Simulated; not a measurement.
# The PbSe/SnTe superlattice along [001]: levels across the interface, part 2 of 3

Wanted: how the levels line up in the PbSe/SnTe superlattice along [001]. Spin–orbit coupling is left out of the bands throughout.

DFT, LDA, plane-wave PAW, default files, scalar-relativistic.

So far: Set-up; Layer-resolved bands, DOS and potential.

## (2) Layer-resolved bands, DOS and potential (continued)

The DOS has structure finer than the step of the table below, so its rows give means over 1 eV, whole bins alone (the curve runs from -23.3 to 3.84 eV). Peaks (eV: height): total -21.4: 169, -17.1: 172; Se 4p -3.4: 4.95, -2.9: 5.83, -2.3: 6.95, -1.7: 6.03; Te 5p -2.9: 4.71, -2.3: 4.97, -1.6: 4.82, -0.6: 4.49; Sn 5p 1.1: 5.75, 1.8: 4.55, 3.2: 4.02, 3.7: 3.56; Pb 6p 1.6: 5.22, 2.3: 5.12, 3.2: 4.98, 3.7: 5.09.

The DOS by E, zero at the top of the filled bands on the mesh; means over each step; 7 of 11 lines; values in states/eV/cell:

```tsv
E (eV)	total	Se 4p	Te 5p	Sn 5p	Pb 6p	Pb 6s	Sn 5s
-22	6.91	0.00116	0.00538	3.9e-4	1.8e-4	0	2.1e-5
-21	33.1	0.00313	0.0240	0.00196	5.3e-4	2.5e-5	9.4e-5
-20	0	0	0	0	0	0	0
-19	0	0	0	0	0	0	0
-18	0	0	0	0	0	0	0
-17	40.0	0.0629	0.00718	0.00266	0.0136	0.00146	3.3e-4
-16	0	0	0	0	0	0	0
-15	0	0	0	0	0	0	0
-14	0.213	0.00132	3.9e-4	0.00228	0.0134	0.0415	0.00163
-13	6.79	0.0286	0.0111	0.0997	0.735	0.329	0.0778
-12	2.85	0.00408	0.0357	0.245	0.0982	0.0177	0.274
-11	6.15	0.0118	0.0369	0.783	0.0800	0.0775	0.209
-10	0	0	0	0	0	0	0
-9	2.99	0.516	0.0576	0.00699	0.0245	2.24	0.0437
-8	6.01	0.572	0.452	0.0244	0.0408	3.65	0.863
-7	5.72	0.162	1.15	0.0794	0.0199	0.238	3.61
-6	1.07	0.0386	0.169	0.0134	0.00333	0.0257	0.611
-5	2.14	0.474	0.576	0.459	0.381	0.0189	0.156
-4	7.84	2.44	2.11	1.51	1.46	0.0843	0.113
-3	13.4	5.00	3.74	2.06	2.00	0.179	0.185
-2	14.0	5.84	4.39	1.62	1.19	0.354	0.290
-1	8.79	2.69	3.36	0.850	0.442	0.490	0.719
0	2.33	0.238	0.995	0.249	0.274	0.0418	0.390
1	8.29	0.412	0.395	3.30	3.13	0.0471	0.0666
2	10.3	0.949	0.996	3.32	4.04	0.0690	0.123
3	11.8	1.39	1.46	2.87	3.87	0.0472	0.122
```

Sums over each group's atoms; a table of it gives point samples, which can step over narrow peaks. DOS of the group against E, zero at the top of the filled bands on the mesh; 7 of 20 lines; values in states/eV:

```tsv
E (eV)	other atoms: Se 4p	other atoms: Te 5p	other atoms: Sn 5p	other atoms: Pb 6p	other atoms: Pb 6s	other atoms: Sn 5s	other atoms: Te 5s
-18	0	0	0	0	0	0	0
-17	0.165	0.0277	0.00963	0.0321	0.00337	0.00116	0.0215
-16	0	0	0	0	0	0	0
-15	0	0	0	0	0	0	0
-14	0	0	1.6e-5	4.7e-5	2.2e-4	1.3e-5	1.0e-5
-13	0.0288	0.0123	0.0966	0.507	0.320	0.0802	0.0723
-12	0.00179	0.0231	0.130	0.0109	6.3e-4	0.176	0.660
-11	0.0138	0.0271	0.825	0.120	0.137	0.152	6.26
-10	0	0	0	0	0	0	0
-9	0.122	0.0148	0.00148	0.00363	0.443	0.00938	0.0107
-8	0.308	0.146	0.00877	0.0247	2.67	0.205	0.0338
-7	0.111	0.592	0.0515	0.0115	0.0828	2.16	0.174
-6	0.0515	0.176	0.0171	0.00216	0.0324	0.609	0.207
-5	0.213	0.350	0.278	0.194	0.00243	0.0477	0.0173
-4	1.74	1.52	1.12	1.09	0.0953	0.116	0.0352
-3	4.02	3.12	1.66	1.72	0.153	0.184	0.0757
-2	3.89	3.13	1.23	0.747	0.230	0.216	0.0762
-1	1.37	2.06	0.547	0.327	0.322	0.468	0.0392
0	0.0870	0.437	0.0873	0.214	0.0103	0.200	0.0235
1	0.354	0.228	3.27	2.52	0.0372	0.0475	0.316
2	0.564	0.690	2.49	2.15	0.0399	0.0865	0.166
3	0.973	1.12	2.35	2.77	0.0326	0.0763	0.109
```

Simulated valence spectra by photon energy, shown to 13 eV, since a deeper line would dwarf them at some energies; the 100 % can be that line's tail at the edge; this run's widths, added to any smearing of the DOS itself: Gaussian 0.1 eV, Lorentzian 0.05 eV plus 0.08 an eV of depth. Table of intensity by binding energy, zero at the top of the filled bands on the mesh; values in % of the maximum within 13 eV:

```tsv
binding energy (eV)	21.2 eV	150 eV	1486.7 eV	5950 eV	9251.7 eV
-1.0	1.17	2.33	3.33	2.93	2.54
-0.5	1.81	3.06	4.19	3.83	3.37
0.0	9.76	13.1	15.3	17.9	17.2
0.5	40.4	46.8	54.5	61.9	58.9
1.0	48.6	49.5	57.0	59.4	55.4
1.5	84.1	76.0	86.9	81.2	72.3
2.0	89.8	79.4	90.6	83.1	73.0
2.5	92.7	81.1	92.5	86.1	76.2
3.0	86.6	73.9	86.3	82.0	72.8
3.5	67.5	57.4	68.3	66.1	59.0
4.0	45.8	40.1	48.5	48.4	43.8
4.5	29.0	27.0	33.3	34.0	31.0
5.0	13.1	16.6	19.8	21.3	20.1
5.5	5.34	14.5	15.2	18.3	18.5
6.0	4.68	20.8	19.6	26.1	27.4
6.5	6.19	33.5	29.6	42.0	45.1
7.0	9.19	48.7	42.4	62.0	67.1
7.5	10.4	48.6	44.1	65.8	72.0
8.0	10.9	41.9	42.3	67.4	76.5
8.5	12.9	41.5	44.6	72.6	83.7
9.0	6.84	25.9	28.5	42.0	46.8
9.5	2.70	18.9	20.6	26.5	27.7
10.0	1.63	22.4	22.7	28.7	29.4
10.5	1.61	38.3	34.6	47.0	49.5
11.0	2.10	68.1	56.8	82.1	88.4
11.5	-	68.5	57.4	80.3	85.0
12.0	-	68.7	57.0	74.8	76.5
12.5	-	94.7	74.0	95.4	95.8
```

Maxima picked by a test of local sharpness, so broad peaks and shoulders can be missing; peaks within 0.45 eV of a curve's cut are left out. Valence peaks, by row, the first 40 of 46 rows:

```tsv
photon energy (eV)	binding energy (eV)	height (% of the maximum within 13 eV)	main shell	its share (%)
21.2	8.432	13.14	Se 4p	52.3
21.2	7.332	10.57	Te 5p	62.22
21.2	2.832	91.05	Se 4p	54.24
21.2	2.282	100	Se 4p	57.26
21.2	1.682	89.78	Se 4p	58.77
21.2	0.582	43.75	Te 5p	57.36
150	21.38	81.22	Sn 4d	82.85
150	17.03	511.7	Pb 5d	98.84
150	12.68	100	Se 4s	73.23
150	11.23	72.19	Te 5s	65.17
150	8.282	43.42	Pb 6s	38.6
150	7.232	52.6	Sn 5s	59.77
150	2.832	77.98	Se 4p	56.58
150	2.282	87.85	Se 4p	58.23
150	1.632	80.34	Se 4p	58.1
150	0.532	49.91	Te 5p	32.7
1487	21.38	551	Sn 4d	96.8
1487	17.03	678.6	Pb 5d	96.56
1487	12.73	78.08	Se 4s	56.04
1487	11.23	59.99	Te 5s	54.68
1487	8.332	45.97	Pb 6s	46.65
1487	7.282	46.31	Sn 5s	45.5
1487	2.832	90.68	Se 4p	43.19
1487	2.282	100	Se 4p	45.41
1487	1.632	91.39	Se 4p	45.34
1487	0.532	58.12	Te 5p	47.45
5950	21.38	165	Sn 4d	89.11
5950	17.03	666.7	Pb 5d	98.66
5950	12.68	100	Se 4s	62.2
5950	11.18	86.42	Te 5s	66.45
5950	8.332	75.25	Pb 6s	64.63
5950	7.282	68.4	Sn 5s	52.37
5950	2.832	85.61	Te 5p	35.39
5950	2.282	92.17	Te 5p	36.7
5950	1.632	84.03	Te 5p	40.24
5950	0.532	65.76	Te 5p	45.54
9252	21.38	92.87	Sn 4d	85.08
9252	17.03	503.9	Pb 5d	98.72
9252	12.68	100	Se 4s	65.15
9252	11.18	92.84	Te 5s	70.93
```

The planar mean, electrostatic potential oscillates, so the rows of the table below give means over windows of 1.63 Å about each position, cut where the curve ends. Its maxima inside the range that stand out by 2 % of the span (Å: eV): 1.5: 2.62, 4.5: 2.65, 7.5: 2.61, 10.5: 2.64, 12.0: -1.16, 13.6: 2.96, 15.1: -1.02, 16.8: 2.72, 18.3: -1.00, 19.9: 2.97, 21.4: -1.15, 23.0: 2.68. Its minima: 3.0: -8.47, 6.0: -8.46, 9.0: -8.41, 11.4: -4.15, 12.5: -3.83, 14.6: -4.01, 15.7: -4.07, 17.7: -4.15, 18.8: -3.98, 20.8: -3.85, 21.9: -4.08.

From the top of the filled bands on the mesh. Planar mean, electrostatic potential against z; means over each step:

```tsv
z (Å)	planar mean, electrostatic potential (eV)
0.81	-2.28
2.44	-4.53
4.07	-0.692
5.71	-6.05
7.33	0.443
8.96	-6.50
10.59	0.491
12.22	-2.44
13.85	0.641
15.48	-2.21
17.11	0.0194
18.75	-1.65
20.38	-0.0218
22.00	-1.53
23.64	-2.03
```

Shapes are the site's partial DOS without matrix elements, which overweights lines from ligand s bands. Table of intensity by emission energy less the core level's binding energy, zero at the top of the filled bands on the mesh; read off at these points; values in % of the unpolarised maximum:

```tsv
emission energy less the core level's binding energy (eV)	Se K-beta valence	Se K-beta valence, E along x	Se K-beta valence, E along y	Se K-beta valence, E along z	Se L3-N1
-23.0	0.684	0.668	0.668	0.715	1.17
-22.0	0.775	0.753	0.753	0.819	1.45
-21.0	0.882	0.857	0.857	0.932	1.83
-20.0	1.02	0.992	0.992	1.07	2.38
-19.0	1.21	1.18	1.18	1.26	3.27
-18.0	1.47	1.44	1.44	1.54	4.87
-17.0	1.74	1.70	1.70	1.82	7.34
-16.0	1.91	1.87	1.87	2.01	11.0
-15.0	2.16	2.10	2.10	2.26	20.5
-14.0	2.59	2.51	2.51	2.73	47.9
-13.0	3.22	3.11	3.11	3.44	96.0
-12.0	4.12	3.94	3.94	4.46	71.8
-11.0	5.60	5.32	5.32	6.17	30.4
-10.0	8.35	7.84	7.84	9.37	15.5
-9.0	12.7	11.8	11.8	14.6	12.4
-8.0	15.7	14.4	14.4	18.3	12.9
-7.0	17.6	16.1	16.1	20.4	8.64
-6.0	23.7	22.6	22.6	25.8	4.97
-5.0	39.5	38.9	38.9	40.8	3.40
-4.0	66.7	66.9	66.9	66.4	3.40
-3.0	93.4	96.5	96.5	87.2	4.05
-2.6	99.0	104	104	89.6	4.14
-2.4	99.9	105	105	89.2	4.10
-2.3	99.9	106	106	88.6	4.06
-2.0	97.8	104	104	85.4	3.86
-1.0	71.1	74.3	74.3	64.7	2.96
0.0	38.3	38.2	38.2	38.6	2.01
1.0	20.1	20.0	20.0	20.1	1.06
```

Broadened DOS, unweighted empty DOS against E, zero at the top of the filled bands on the mesh; read off at these points:

E (eV), broadened DOS, unweighted empty DOS (states/eV/cell) and a bar:
```
    -0.96        0.0 
    -0.86        0.0 
    -0.66        0.0 
    -0.56        0.0 
    -0.36        0.0 
    -0.26        0.0 
    -0.06        0.1 
     0.04        0.3 #
     0.24        0.8 ##
     0.34        1.3 ###
     0.44        2.0 ####
     0.64        4.2 #########
     0.74        5.6 ############
     0.94        8.5 ##################
     1.04        9.6 #####################
     1.24       10.7 #######################
     1.34       10.7 #######################
     1.54       10.5 ######################
     1.64       10.5 ######################
     1.84       10.2 ######################
     1.94        9.9 #####################
     2.04        9.7 #####################
     2.24        9.9 #####################
     2.34       10.1 #####################
     2.54        9.7 #####################
     2.64        9.5 ####################
     2.84       10.2 ######################
     2.94       11.2 ########################
     3.14       13.3 ############################
     3.24       14.1 ##############################
```

Recipe: projected DOS times atomic cross section and asymmetry factor (linear light, 30° from the polarisation), occupied states only, Fermi edge at 77 K, a Lorentzian width of 0.05 eV growing by 0.08 eV per eV of binding energy, and a resolution of 0.1 eV. Curves are cut 10 eV under the photon energy, above any shell that the free atom's threshold puts out of reach, or at the lower edge of the window: 11.2 eV at 21.2 eV, 23.3 eV at 150 eV, 23.3 eV at 1486.7 eV, 23.3 eV at 5950 eV and 23.3 eV at 9251.7 eV. Matrix elements of the solid and inelastic losses aren't modelled, nor non-dipole terms, which matter above 3 keV.

How the area divides among the shells (%):

```tsv
shell	21.2 eV	150 eV	1486.7 eV	5950 eV	9251.7 eV
Pb 6s	2.3	1.8	1.3	3.9	6.1
Pb 6p	8.0	0.5	0.6	1.7	2.3
Pb 5d	0.0	57.2	41.7	55.7	52.5
Se 4s	0.0	8.5	2.8	5.4	7.0
Se 4p	50.2	8.0	4.0	2.9	2.5
Sn 5s	0.0	4.3	1.7	3.8	5.3
Sn 5p	6.6	1.1	1.0	1.3	1.4
Sn 4d	0.0	9.3	41.3	15.2	10.1
Te 5s	0.1	5.5	2.2	5.0	7.1
Te 5p	32.8	3.7	3.6	5.1	5.5
```

Regions along c: PbSe middle from 1.5 to 4.5 Å, SnTe middle from 13.6 to 16.6 Å.

States with weight above 0.08 nearest the zero at M of the zone, within the window kept, -7.8 to 4.1 eV (levels that the program groups as degenerate share a row):

```tsv
E (eV)	weight, total	weight, PbSe middle	weight, SnTe middle
-3.16	2.00	0.37	0.14
-2.38	1.00	0.24	0.12
-2.38	1.00	0.05	0.04
-2.32	1.00	0.09	0.15
-2.32	1.00	0.12	0.15
-0.58	1.00	0.15	0.24
-0.57	1.00	0.03	0.07
1.43	1.00	0.19	0.19
1.44	1.00	0.05	0.04
2.86	2.00	0.06	0.43
```

States with weight above 0.08 nearest the zero at Γ of the zone, within the window kept, -7.8 to 4.1 eV (levels that the program groups as degenerate share a row):

```tsv
E (eV)	weight, total	weight, PbSe middle	weight, SnTe middle
-2.17	1.00	0.21	0.05
-2.12	2.00	0.56	0.25
-2.07	2.00	0.05	0.10
-1.76	2.00	0.08	0.46
-1.72	1.00	0.14	0.07
-1.52	1.00	0.14	0.10
-0.93	1.00	0.03	0.13
-0.92	1.00	0.09	0.24
2.00	1.00	0.20	0.06
2.13	1.00	0.05	0.13
```

The largest force component on a free atom is 0.008 eV/Å, so the atoms are at rest for these settings too.

## (3) An end member: PbSe

System of this step: PbSe. Symmetry: I4/mmm, No. 139, tetragonal system. The conventional cell has a = 4.456 Å, b = 4.456 Å, c = 5.999 Å, α = 90.00°, β = 90.00°, γ = 90.00°. Pb has 6 Se at 3.00 to 3.15 Å nearest. Nearest to Se lie 6 Pb at 3.00 to 3.15 Å. Farther neighbours and most contacts between anions are not listed.

The pure end member fixes one end of the scale.

input.yaml

```yaml
crystal:
  lattice:
    - [4.455974803, 0.0, 0.0]
    - [0.0, 4.455974803, 0.0]
    - [0.0, 0.0, 5.9989350033]
  atoms:
    - { symbol: Pb, position: [0.0, 0.0, 0.0] }
    - { symbol: Se, position: [0.5, 0.5, 0.0] }
    - { symbol: Pb, position: [0.5, 0.5, 0.5] }
    - { symbol: Se, position: [0.0, 0.0, 0.5] }
kpoints:
  mp_grid: { grid: [8, 8, 6] }
scf:
  occupations: { method: fermi_dirac, width: 0.02 }
  n_extra_bands: 8
hamiltonian:
  xc: lda
  pseudopotentials: { kind: paw }
output:
  forces: true
  stress: true
  write_potential: true
  volumetric_format: []
  dos:
    projected: true
    de: 0.05
    e_range: [-30, 12]
    nscf_kmesh: { grid: [10, 10, 8] }
```

Command:

```bash
dft run input.yaml --threads 3 --pin off --max-ram 8192MiB --backend cpu --events-out ev --progress --plain --runs-dir out
```

Numbers of over 12 decimals in the logs are rounded to 6 here.

Output:

```text
[...]
Crystal: 4 atoms, lattice volume = 119.113 Å³
Basis set: ecut = 420 eV, 2381 PW (Γ)
Bands: 38, of which v1, the nominal top of the filled ones, is band 30 counted from 1 (29 counted from 0)
Symmetry: 32 space group operations
[...]
k-points: 60 of 384
[...]
SCF iter   1: F=—  HF=-33973.145706 eV  |F-HF|=—  |Δ(HF+E_count)|=         —  Δρ=4.08e-3  dr2=1.47e-2  ethr=1.77e-3  ⟨swp⟩=7.8  Hψ=9752  notcnv=0  defer=2
[...]
SCF iter   7: F=-33973.137966 eV  HF=-33973.137966 eV  |F-HF|=4.58e-9  |Δ(HF+E_count)|=   4.88e-8  Δρ=2.79e-6  dr2=6.75e-9  ethr=1.67e-10  ⟨swp⟩=12.5  Hψ=16726  notcnv=0
SCF 1 converged in 7 iterations: F = -33973.137966 eV  dr2 = 6.75e-9
[...]
NSCF: frozen V_eff on 105 k-points
SCF converged after 7 iterations
Free energy (F): -33973.137966 eV
[...]
Internal energy: -33973.137948 eV  (E = F + TS)
E sigma→0 (E₀):  -33973.137957 eV
Entropy (-TS):   -0.000018 eV (-0.004 meV/atom)
Fermi energy:    8.202308 eV
[...]
--- Stress (GPa, compression-positive) ---
       -5.224719       0.000000       0.000000
        0.000000      -5.224719       0.000000
        0.000000       0.000000       0.088045
  P = ⅓ Tr σ = -3.4538 GPa (-34.538 kbar)
--- Band table (eV; the first three rows and the last of 60) ---
  k-point 0: bands = [... 26 lower, 5.0052, 6.0777, 6.5297, 6.5297, 11.7435, 12.2359, 12.2359, 13.2853, ... 4 higher]
  k-point 1: bands = [... 26 lower, 5.0944, 6.4138, 6.4138, 6.5582, 11.8443, 12.1013, 12.1480, 12.1480, ... 4 higher]
  k-point 2: bands = [... 26 lower, 5.3466, 6.1071, 6.1071, 7.4833, 10.2987, 12.0560, 12.1277, 12.1277, ... 4 higher]
  k-point 59: bands = [... 26 lower, 4.2392, 4.2392, 7.6179, 7.6179, 10.0713, 10.0713, 12.6859, 12.6859, ... 4 higher]
```

The job ended after 18 s (3 threads of Intel Xeon at 2.80GHz (Skylake/Cascade Lake), shared host; peak memory 0.54 GiB; 46 s of CPU time).

This step gave:

```
free energy                                    : -33973.1380 eV
Fermi energy                                   : 8.202 eV
symmetry operations                            : 32
pressure                                       : -3.454 GPa
gap on the k-mesh                              : 0.2300 eV
share of occupied states in no projected shell : 0.0024 of the occupied states in the window
```

Maxima picked by a test of local sharpness, so broad peaks and shoulders can be missing; peaks within 0.45 eV of a curve's cut are left out. Valence peaks, by row:

```tsv
photon energy (eV)	binding energy (eV)	height (% of the maximum within 13 eV)	main shell	its share (%)
21.2	8.135	18.03	Se 4p	59.79
21.2	1.735	100	Se 4p	89.37
21.2	0.935	77.43	Se 4p	91.67
150	16.68	567.5	Pb 5d	99.46
150	12.34	100	Se 4s	81.02
150	8.035	40.48	Pb 6s	50.63
150	1.735	77.33	Se 4p	87.81
150	0.935	63.14	Se 4p	85.4
1487	16.68	1070	Pb 5d	99.75
1487	12.34	100	Se 4s	64.77
1487	8.085	54.73	Pb 6s	58.51
1487	1.735	88.27	Se 4p	82.94
1487	0.935	72.53	Se 4p	80.17
5415	16.68	846.6	Pb 5d	99.68
5415	12.34	100	Se 4s	68.99
5415	8.035	69.15	Pb 6s	75.22
5415	1.785	54.41	Se 4p	62.96
5415	0.885	47.1	Se 4p	57.77
```

From the valence-band maximum. Planar mean, electrostatic potential against z:

z (Å), planar mean, electrostatic potential (eV) and a bar from the least value:
```
     0.00      -8.12 
     0.27      -7.70 #
     0.53      -5.90 ######
     0.80      -1.98 #################
     1.07       1.61 ##########################
     1.33       2.85 ##############################
     1.73       2.66 #############################
     2.00       0.98 ########################
     2.27      -3.11 #############
     2.53      -6.54 ####
     2.80      -7.90 #
     3.07      -8.10 
     3.33      -7.42 ##
     3.60      -5.11 ########
     3.87      -0.86 ####################
     4.13       2.07 ###########################
     4.53       3.03 ##############################
     4.80       2.41 ############################
     5.07       0.14 ######################
     5.33      -4.17 ###########
     5.60      -7.04 ###
     5.87      -8.03
```

The spectra weight each projected shell by its atomic cross section (Dirac–Hartree–Slater) and angular factor, for unpolarised light with the analyser at 90° from the beam. Broadening, on top of any smearing of the DOS itself: a Gaussian of 0.35 eV and a Lorentzian of 0.05 eV plus 0.08 times the binding energy (full widths), Fermi edge at 20 K. Curves are cut 10 eV under the photon energy, above any shell that the free atom's threshold puts out of reach, or at the lower edge of the window: 11.1 eV at 21.2 eV, 18.3 eV at 150 eV, 18.3 eV at 1486.7 eV and 18.3 eV at 5414.7 eV. Dipole terms alone, which is rough above 3 keV; no background, satellites or final-state effects.

Share of each shell in the spectrum's area (%), by photon energy:

```tsv
shell	21.2 eV	150 eV	1486.7 eV	5414.7 eV
Pb 6s	4.4	2.6	2.4	4.9
Pb 6p	12.7	1.0	1.1	2.2
Pb 5d	0.0	73.7	83.6	81.7
Se 4s	0.0	10.8	5.2	6.8
Se 4p	83.0	12.0	7.7	4.5
```

(Continued in part 3 of 3.)

[Logs are printed without paths, hosts, clocks, repeated set-up lines and the standing remarks that a program may print on its own settings, such as how far it seeks lower states.]

[Hosts, paths, dates, database ids (printed as entryN), source tags and the programs' standing remarks are cut or masked in the printed files.]

[Maps of the electrostatic potential energy from the program leave out the sawtooth potential of an applied field or a dipole correction, so their vacuum need not be flat; work functions include it.]
